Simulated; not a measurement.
# Preparing ZnO (P6_3mc) as a host crystal, part 3 of 3

Aim: the runs on the perfect crystal ZnO (P6_3mc) that a defect calculation needs first.

Plane-wave PAW DFT, r2SCAN; single point of the host's primitive cell on a dense mesh; PAW set soft_1 (the session's first sound run).

So far: The starting structure; Primitive cell on a dense mesh; Self-consistent run; Defect free supercell relaxed from its symmetric sites.

### Step 5. Defect free supercell relaxed from displaced atoms

This step: plane-wave PAW DFT, r2SCAN; relaxation of the defect-free supercell from random displacements, a test of the host's stability; PAW set soft_1.

pristine.rattled/input.yaml reads:

```yaml
crystal:
  lattice:
    - [9.8502567781, 0.0, 0.0]
    - [-4.9251283891, 8.5305726037, 0.0]
    - [0.0, 0.0, 10.5807832562]
  atoms:
    - { symbol: Zn, position: [0.2222222222, 0.1111111111, 0.250208758] }
    - { symbol: Zn, position: [0.1111111111, 0.2222222222, 0.000208758] }
    - { symbol: O, position: [0.2222222222, 0.1111111111, 0.439946242] }
    - { symbol: O, position: [0.1111111111, 0.2222222222, 0.189946242] }
    - { symbol: Zn, position: [0.2222222222, 0.1111111111, 0.750208758] }
    - { symbol: Zn, position: [0.1111111111, 0.2222222222, 0.500208758] }
    - { symbol: O, position: [0.2222222222, 0.1111111111, 0.939946242] }
    - { symbol: O, position: [0.1111111111, 0.2222222222, 0.689946242] }
    - { symbol: Zn, position: [0.2222222222, 0.4444444444, 0.250208758] }
    - { symbol: Zn, position: [0.1111111111, 0.5555555556, 0.000208758] }
    - { symbol: O, position: [0.2222222222, 0.4444444444, 0.439946242] }
    - { symbol: O, position: [0.1111111111, 0.5555555556, 0.189946242] }
    - { symbol: Zn, position: [0.2222222222, 0.4444444444, 0.750208758] }
    - { symbol: Zn, position: [0.1111111111, 0.5555555556, 0.500208758] }
    - { symbol: O, position: [0.2222222222, 0.4444444444, 0.939946242] }
    - { symbol: O, position: [0.1111111111, 0.5555555556, 0.689946242] }
    - { symbol: Zn, position: [0.2222222222, 0.7777777778, 0.250208758] }
    - { symbol: Zn, position: [0.1111111111, 0.8888888889, 0.000208758] }
    - { symbol: O, position: [0.2222222222, 0.7777777778, 0.439946242] }
    - { symbol: O, position: [0.1111111111, 0.8888888889, 0.189946242] }
    - { symbol: Zn, position: [0.2222222222, 0.7777777778, 0.750208758] }
    - { symbol: Zn, position: [0.1111111111, 0.8888888889, 0.500208758] }
    - { symbol: O, position: [0.2222222222, 0.7777777778, 0.939946242] }
    - { symbol: O, position: [0.1111111111, 0.8888888889, 0.689946242] }
    - { symbol: Zn, position: [0.5555555556, 0.1111111111, 0.250208758] }
    - { symbol: Zn, position: [0.4444444444, 0.2222222222, 0.000208758] }
    - { symbol: O, position: [0.5555555556, 0.1111111111, 0.439946242] }
    - { symbol: O, position: [0.4444444444, 0.2222222222, 0.189946242] }
    - { symbol: Zn, position: [0.5555555556, 0.1111111111, 0.750208758] }
    - { symbol: Zn, position: [0.4444444444, 0.2222222222, 0.500208758] }
    - { symbol: O, position: [0.5555555556, 0.1111111111, 0.939946242] }
    - { symbol: O, position: [0.4444444444, 0.2222222222, 0.689946242] }
    - { symbol: Zn, position: [0.5555555556, 0.4444444444, 0.250208758] }
    - { symbol: Zn, position: [0.4444444444, 0.5555555556, 0.000208758] }
    - { symbol: O, position: [0.5555555556, 0.4444444444, 0.439946242] }
    - { symbol: O, position: [0.4444444444, 0.5555555556, 0.189946242] }
    - { symbol: Zn, position: [0.5555555556, 0.4444444444, 0.750208758] }
    - { symbol: Zn, position: [0.4444444444, 0.5555555556, 0.500208758] }
    - { symbol: O, position: [0.5555555556, 0.4444444444, 0.939946242] }
    - { symbol: O, position: [0.4444444444, 0.5555555556, 0.689946242] }
    - { symbol: Zn, position: [0.5555555556, 0.7777777778, 0.250208758] }
    - { symbol: Zn, position: [0.4444444444, 0.8888888889, 0.000208758] }
    - { symbol: O, position: [0.5555555556, 0.7777777778, 0.439946242] }
    - { symbol: O, position: [0.4444444444, 0.8888888889, 0.189946242] }
    - { symbol: Zn, position: [0.5555555556, 0.7777777778, 0.750208758] }
    - { symbol: Zn, position: [0.4444444444, 0.8888888889, 0.500208758] }
    - { symbol: O, position: [0.5555555556, 0.7777777778, 0.939946242] }
    - { symbol: O, position: [0.4444444444, 0.8888888889, 0.689946242] }
    - { symbol: Zn, position: [0.8888888889, 0.1111111111, 0.250208758] }
    - { symbol: Zn, position: [0.7777777778, 0.2222222222, 0.000208758] }
    - { symbol: O, position: [0.8888888889, 0.1111111111, 0.439946242] }
    - { symbol: O, position: [0.7777777778, 0.2222222222, 0.189946242] }
    - { symbol: Zn, position: [0.8888888889, 0.1111111111, 0.750208758] }
    - { symbol: Zn, position: [0.7777777778, 0.2222222222, 0.500208758] }
    - { symbol: O, position: [0.8888888889, 0.1111111111, 0.939946242] }
    - { symbol: O, position: [0.7777777778, 0.2222222222, 0.689946242] }
    - { symbol: Zn, position: [0.8888888889, 0.4444444444, 0.250208758] }
    - { symbol: Zn, position: [0.7777777778, 0.5555555556, 0.000208758] }
    - { symbol: O, position: [0.8888888889, 0.4444444444, 0.439946242] }
    - { symbol: O, position: [0.7777777778, 0.5555555556, 0.189946242] }
    - { symbol: Zn, position: [0.8888888889, 0.4444444444, 0.750208758] }
    - { symbol: Zn, position: [0.7777777778, 0.5555555556, 0.500208758] }
    - { symbol: O, position: [0.8888888889, 0.4444444444, 0.939946242] }
    - { symbol: O, position: [0.7777777778, 0.5555555556, 0.689946242] }
    - { symbol: Zn, position: [0.8888888889, 0.7777777778, 0.250208758] }
    - { symbol: Zn, position: [0.7777777778, 0.8888888889, 0.000208758] }
    - { symbol: O, position: [0.8888888889, 0.7777777778, 0.439946242] }
    - { symbol: O, position: [0.7777777778, 0.8888888889, 0.189946242] }
    - { symbol: Zn, position: [0.8888888889, 0.7777777778, 0.750208758] }
    - { symbol: Zn, position: [0.7777777778, 0.8888888889, 0.500208758] }
    - { symbol: O, position: [0.8888888889, 0.7777777778, 0.939946242] }
    - { symbol: O, position: [0.7777777778, 0.8888888889, 0.689946242] }
basis:
  ecutwfc: 500
  xc_grid: 2
hamiltonian:
  xc: r2scan
  pseudopotentials: { kind: paw, paw: { folder: soft_1 } }
kpoints:
  mp_grid: { grid: [1, 1, 1], shift: [0.25, 0.25, 0.25] }
scf:
  occupations: { method: fermi_dirac, width: 0.01 }
  max_iter: 80
output:
  forces: true
relax:
  f_tol: 0.01
  max_steps: 120
  random_displacement: { amplitude: 0.08, seed: 8484 }
checkpoint:
  write: "../pristine.rattled.run"
  compress: false
  write_wavefunctions: false
  write_every: 100000
```

The run is started by

```sh
$ dft run input.yaml --threads 4 --pin off --max-ram 15073MiB --backend cpu --events-out ev --progress --plain --runs-dir out
```

Numbers of over 12 decimals in the logs are rounded to 6 here.

What it wrote:

```text
[...]
Crystal: 72 atoms, lattice volume = 889.086 Å³
Basis set: ecut = 500 eV, 22617 PW (Γ), exchange–correlation on 144×144×160 points (8 copies of the dense FFT grid, shifted against one another)
Bands: 396, of which v1, the nominal top of the filled ones, is band 324 counted from 1 (323 counted from 0)
Symmetry: 1 space group operations
k-points: 1
[...]
SCF iter   1: F=—  HF=-140232.961910 eV  |F-HF|=—  |Δ(HF+E_count)|=         —  Δρ=1.22e-1  dr2=6.86e1  dr2_τ=1.32e0  ethr=3.10e-3  ⟨swp⟩=7.0  Hψ=1691  notcnv=0  defer=2
[...]
SCF iter  11: F=-140215.072720 eV  HF=-140215.072721 eV  |F-HF|=6.63e-7  |Δ(HF+E_count)|=   6.43e-7  Δρ=1.21e-5  dr2=8.77e-7  dr2_τ=1.23e-7  ethr=3.86e-10  ⟨swp⟩=4.0  Hψ=1315  notcnv=0
SCF 1 converged in 11 iterations: F = -140215.072720 eV  dr2 = 8.77e-7
[...]
relax step   1: F+E_penalty+E_count = -140215.07272020 eV  Δ(F+E_penalty+E_count) = +0.000e0 eV  max|allowed force component| = 1.995e0 eV/Å  Δτ_max = 0.0000 Å  (11 SCF iters, dr2 threshold 2.50e-6 eV, accepted)
[... the SCF cycles and remarks between the steps are left out from here to the last step ...]
relax step   2: F+E_penalty+E_count = -140216.38684654 eV  Δ(F+E_penalty+E_count) = -1.314e0 eV  max|allowed force component| = 1.158e0 eV/Å  Δτ_max = 0.0500 Å  (7 SCF iters, dr2 threshold 1.00e-4 eV, accepted)
relax step   3: F+E_penalty+E_count = -140217.34291523 eV  Δ(F+E_penalty+E_count) = -9.561e-1 eV  max|allowed force component| = 2.594e-2 eV/Å  Δτ_max = 0.0835 Å  (7 SCF iters, dr2 threshold 8.39e-5 eV, accepted)
relax step   4: F+E_penalty+E_count = -140217.34292161 eV  Δ(F+E_penalty+E_count) = -6.383e-6 eV  max|allowed force component| = 2.664e-2 eV/Å  Δτ_max = 0.0000 Å  (6 SCF iters, accepted)
relax step   5: F+E_penalty+E_count = -140217.34205146 eV  Δ(F+E_penalty+E_count) = +8.702e-4 eV  max|allowed force component| = 2.996e-2 eV/Å  Δτ_max = 0.0050 Å  (6 SCF iters, rejected (line search))
relax step   6: F+E_penalty+E_count = -140217.34336047 eV  Δ(F+E_penalty+E_count) = -4.389e-4 eV  max|allowed force component| = 1.152e-2 eV/Å  Δτ_max = 0.0024 Å  (7 SCF iters, accepted)
SCF iter   1: F=—  HF=-140217.341913 eV  |F-HF|=—  |Δ(HF+E_count)|=         —  Δρ=4.61e-4  dr2=8.45e-4  dr2_τ=4.69e-3  ethr=1.58e-6  ⟨swp⟩=3.0  Hψ=776  notcnv=0  defer=45
[...]
SCF iter   6: F=-140217.343537 eV  HF=-140217.343537 eV  |F-HF|=1.30e-8  |Δ(HF+E_count)|=   6.20e-9  Δρ=1.57e-6  dr2=1.44e-8  dr2_τ=6.32e-10  ethr=1.54e-11  ⟨swp⟩=4.0  Hψ=1315  notcnv=0
SCF 7 converged in 6 iterations: F = -140217.343537 eV  dr2 = 1.44e-8
relax step   7: F+E_penalty+E_count = -140217.34353746 eV  Δ(F+E_penalty+E_count) = -1.770e-4 eV  max|allowed force component| = 1.547e-3 eV/Å  Δτ_max = 0.0033 Å  (6 SCF iters, accepted)
[...]
SCF iter   2: F=-140217.343537 eV  HF=-140217.343537 eV  |F-HF|=5.53e-10  |Δ(HF+E_count)|=   2.94e-9  Δρ=6.18e-7  dr2=3.22e-9  dr2_τ=1.56e-10  ethr=2.23e-12  ⟨swp⟩=3.0  Hψ=1012  notcnv=0
SCF 8 converged in 2 iterations: F = -140217.343537 eV  dr2 = 3.22e-9
SCF converged after 2 iterations
Free energy (F): -140217.343537 eV
[...]
Internal energy: -140217.343537 eV  (E = F + TS)
E sigma→0 (E₀):  -140217.343537 eV
Fermi energy:    7.419864 eV
[...]
--- Forces (eV/Å), atoms counted from 1 ---
  atom   1  Zn    -0.00087618     0.00093971     0.00013981
  atom   2  Zn     0.00103112    -0.00145342    -0.00018096
  atom   3  O     -0.00034324    -0.00000905     0.00009131
  atom   4  O      0.00037207    -0.00012920    -0.00002064
  atom   5  Zn    -0.00089210     0.00128670    -0.00058517
  atom   6  Zn     0.00088092    -0.00130838    -0.00018622
  atom   7  O     -0.00035027     0.00065755    -0.00000032
  atom   8  O      0.00066283    -0.00063222     0.00009007
  atom   9  Zn    -0.00058232     0.00101872    -0.00010730
  atom  10  Zn     0.00147355    -0.00113295     0.00000041
  atom  11  O     -0.00015298     0.00012940    -0.00004187
  atom  12  O      0.00032180    -0.00011282     0.00002359
  atom  13  Zn    -0.00119707     0.00138886    -0.00003105
  atom  14  Zn     0.00140499    -0.00068445     0.00056604
  atom  15  O     -0.00065768     0.00062286    -0.00014864
  atom  16  O      0.00075375    -0.00081315    -0.00032601
  atom  17  Zn    -0.00076145     0.00090286     0.00031298
  atom  18  Zn     0.00077864    -0.00128038    -0.00005435
  atom  19  O     -0.00024521    -0.00017093    -0.00024265
  atom  20  O      0.00040056    -0.00019295    -0.00006200
  atom  21  Zn    -0.00082528     0.00111026     0.00001866
  atom  22  Zn     0.00081437    -0.00110281    -0.00004704
  atom  23  O     -0.00039350     0.00063775    -0.00009165
  atom  24  O      0.00068291    -0.00110029    -0.00009558
  atom  25  Zn    -0.00078117     0.00068154    -0.00023528
  atom  26  Zn     0.00098526    -0.00136082    -0.00064799
  atom  27  O     -0.00053761     0.00014286     0.00002073
  atom  28  O      0.00053148     0.00014125     0.00000389
  atom  29  Zn    -0.00122737     0.00112025     0.00016130
  atom  30  Zn     0.00095524    -0.00128897    -0.00019960
  atom  31  O     -0.00006722     0.00059672     0.00001108
  atom  32  O      0.00067621    -0.00073624     0.00018519
  atom  33  Zn    -0.00115675     0.00113451    -0.00006752
  atom  34  Zn     0.00100863    -0.00147598     0.00033969
  atom  35  O     -0.00030789     0.00041072    -0.00014579
  atom  36  O      0.00015943    -0.00032396    -0.00029501
  atom  37  Zn    -0.00096988     0.00123330    -0.00025401
  atom  38  Zn     0.00137391    -0.00110423     0.00003096
  atom  39  O     -0.00053419     0.00050700     0.00010381
  atom  40  O      0.00085776    -0.00082308     0.00005476
[...]
atom  61  Zn    -0.00115629     0.00128096    -0.00001862
  atom  62  Zn     0.00128533    -0.00130482     0.00033360
  atom  63  O     -0.00042130     0.00059888    -0.00005533
  atom  64  O      0.00085590    -0.00087074    -0.00023401
  atom  65  Zn    -0.00085739     0.00092073    -0.00021580
  atom  66  Zn     0.00123368    -0.00155464    -0.00005667
  atom  67  O     -0.00017223     0.00047306    -0.00020263
  atom  68  O      0.00024528    -0.00034584     0.00003258
  atom  69  Zn    -0.00075202     0.00148412     0.00047341
  atom  70  Zn     0.00059515    -0.00114002     0.00024302
  atom  71  O     -0.00048889     0.00061496    -0.00006070
  atom  72  O      0.00062326    -0.00098389    -0.00023795
  max |Σ_I F_I| component: 6.60e-3 eV/Å
--- Relaxed structure (7 steps of the walk, 6 accepted, 0 SCFs on fresh bases) ---
  F+E_penalty+E_count = -140217.34353746 eV   max|allowed force component| = 1.547e-3 eV/Å
  atoms:
    - { symbol: Zn, position: [0.222015, 0.111174, 0.250403] }
    - { symbol: Zn, position: [0.110514, 0.222753, 0.000408] }
    - { symbol: O, position: [0.221708, 0.111569, 0.440329] }
    - { symbol: O, position: [0.110836, 0.222371, 0.190332] }
    - { symbol: Zn, position: [0.222017, 0.111196, 0.750420] }
    - { symbol: Zn, position: [0.110521, 0.222762, 0.500408] }
    - { symbol: O, position: [0.221701, 0.111550, 0.940340] }
    - { symbol: O, position: [0.110833, 0.222393, 0.690332] }
    - { symbol: Zn, position: [0.222019, 0.444510, 0.250402] }
    - { symbol: Zn, position: [0.110503, 0.556074, 0.000401] }
    - { symbol: O, position: [0.221696, 0.444898, 0.440328] }
    - { symbol: O, position: [0.110839, 0.555705, 0.190328] }
    - { symbol: Zn, position: [0.222014, 0.444523, 0.750404] }
    - { symbol: Zn, position: [0.110503, 0.556090, 0.500396] }
    - { symbol: O, position: [0.221706, 0.444885, 0.940332] }
    - { symbol: O, position: [0.110836, 0.555733, 0.690330] }
    - { symbol: Zn, position: [0.222023, 0.777847, 0.250398] }
    - { symbol: Zn, position: [0.110517, 0.889411, 0.000403] }
    - { symbol: O, position: [0.221707, 0.778236, 0.440329] }
    - { symbol: O, position: [0.110836, 0.889037, 0.190330] }
    - { symbol: Zn, position: [0.222017, 0.777865, 0.750402] }
    - { symbol: Zn, position: [0.110523, 0.889431, 0.500406] }
    - { symbol: O, position: [0.221700, 0.778211, 0.940330] }
    - { symbol: O, position: [0.110838, 0.889072, 0.690332] }
    - { symbol: Zn, position: [0.555357, 0.111179, 0.250411] }
    - { symbol: Zn, position: [0.443848, 0.222750, 0.000418] }
    - { symbol: O, position: [0.555044, 0.111565, 0.440334] }
    - { symbol: O, position: [0.444167, 0.222364, 0.190337] }
    - { symbol: Zn, position: [0.555352, 0.111198, 0.750404] }
    - { symbol: Zn, position: [0.443851, 0.222758, 0.500410] }
    - { symbol: O, position: [0.555025, 0.111548, 0.940330] }
    - { symbol: O, position: [0.444166, 0.222396, 0.690332] }
    - { symbol: Zn, position: [0.555356, 0.444503, 0.250406] }
    - { symbol: Zn, position: [0.443854, 0.556089, 0.000399] }
    - { symbol: O, position: [0.555030, 0.444892, 0.440332] }
    - { symbol: O, position: [0.444175, 0.555702, 0.190331] }
    - { symbol: Zn, position: [0.555348, 0.444526, 0.750408] }
    - { symbol: Zn, position: [0.443837, 0.556089, 0.500400] }
    - { symbol: O, position: [0.555035, 0.444882, 0.940331] }
    - { symbol: O, position: [0.444163, 0.555726, 0.690327] }
    - { symbol: Zn, position: [0.555350, 0.777838, 0.250399] }
    - { symbol: Zn, position: [0.443848, 0.889411, 0.000401] }
    - { symbol: O, position: [0.555038, 0.778228, 0.440330] }
    - { symbol: O, position: [0.444176, 0.889041, 0.190329] }
    - { symbol: Zn, position: [0.555342, 0.777854, 0.750394] }
    - { symbol: Zn, position: [0.443850, 0.889424, 0.500404] }
    - { symbol: O, position: [0.555040, 0.778221, 0.940324] }
    - { symbol: O, position: [0.444171, 0.889067, 0.690330] }
    - { symbol: Zn, position: [0.888685, 0.111169, 0.250405] }
    - { symbol: Zn, position: [0.777171, 0.222744, 0.000403] }
    - { symbol: O, position: [0.888374, 0.111562, 0.440330] }
    - { symbol: O, position: [0.777503, 0.222367, 0.190328] }
    - { symbol: Zn, position: [0.888677, 0.111187, 0.750402] }
    - { symbol: Zn, position: [0.777185, 0.222752, 0.500411] }
    - { symbol: O, position: [0.888369, 0.111557, 0.940329] }
    - { symbol: O, position: [0.777501, 0.222396, 0.690335] }
    - { symbol: Zn, position: [0.888691, 0.444505, 0.250407] }
    - { symbol: Zn, position: [0.777180, 0.556087, 0.000404] }
    - { symbol: O, position: [0.888363, 0.444891, 0.440331] }
    - { symbol: O, position: [0.777504, 0.555698, 0.190330] }
    - { symbol: Zn, position: [0.888687, 0.444530, 0.750404] }
    - { symbol: Zn, position: [0.777172, 0.556088, 0.500400] }
    - { symbol: O, position: [0.888362, 0.444880, 0.940329] }
    - { symbol: O, position: [0.777498, 0.555728, 0.690330] }
    - { symbol: Zn, position: [0.888686, 0.777838, 0.250406] }
    - { symbol: Zn, position: [0.777186, 0.889423, 0.000400] }
    - { symbol: O, position: [0.888373, 0.778225, 0.440332] }
    - { symbol: O, position: [0.777507, 0.889036, 0.190328] }
    - { symbol: Zn, position: [0.888679, 0.777857, 0.750394] }
    - { symbol: Zn, position: [0.777188, 0.889422, 0.500398] }
    - { symbol: O, position: [0.888371, 0.778219, 0.940326] }
    - { symbol: O, position: [0.777500, 0.889063, 0.690327] }
```

The job ended after 3 min (4 threads of Arm Neoverse V2, shared host; peak memory 2.6 GiB).

Relaxation path:

| step | energy less that of the first step (eV) | largest force component (eV/Å) |
| --- | --- | --- |
| 1 | 0.0000 | 1.9954 |
| 2 | -1.3141 | 1.1585 |
| 3 | -2.2702 | 0.0259 |
| 4 | -2.2702 | 0.0266 |
| 5 | -2.2693 | 0.0300 |
| 6 | -2.2706 | 0.0115 |
| 7 | -2.2708 | 0.0015 |

Relaxation step 5 was tried and not accepted.

The relaxation ends 32 meV an atom lower than the displaced start, with a largest force component of 0.0015 eV/Å.

### Step 6. Results

| Property | Result |
| --- | --- |
| supercell relaxed in its symmetry less the displaced and relaxed one | 0.000 eV |
| energy an atom at one point at (¼, ¼, ¼) less that on the dense mesh | -0.007 eV |

In words: Step 5: The energy fell by 2.271 eV from the randomly displaced start; the atoms end within 0.005 Å of the sites as typed, once the mean shift is taken out. The displaced cell ends within 0.01 eV of the symmetric one relaxed in its symmetry, so no lower structure shows in this supercell. All at zero temperature.

[Logs are printed without paths, hosts, clocks, repeated set-up lines and the standing remarks that a program may print on its own settings, such as how far it seeks lower states.]

[Hosts, paths, dates, database ids (printed as entryN), source tags and the programs' standing remarks are cut or masked in the printed files.]

[Runs of the host that timed out are not shown.]

[For some hosts the program warned that the k-mesh of the response run may be too coarse for force constants and the static dielectric constant; such warnings are not always shown.]

[The program warned that the k-mesh of a response run behind this text may be too coarse: force constants, and the static dielectric constant and all else formed from them, are not shown converged.]
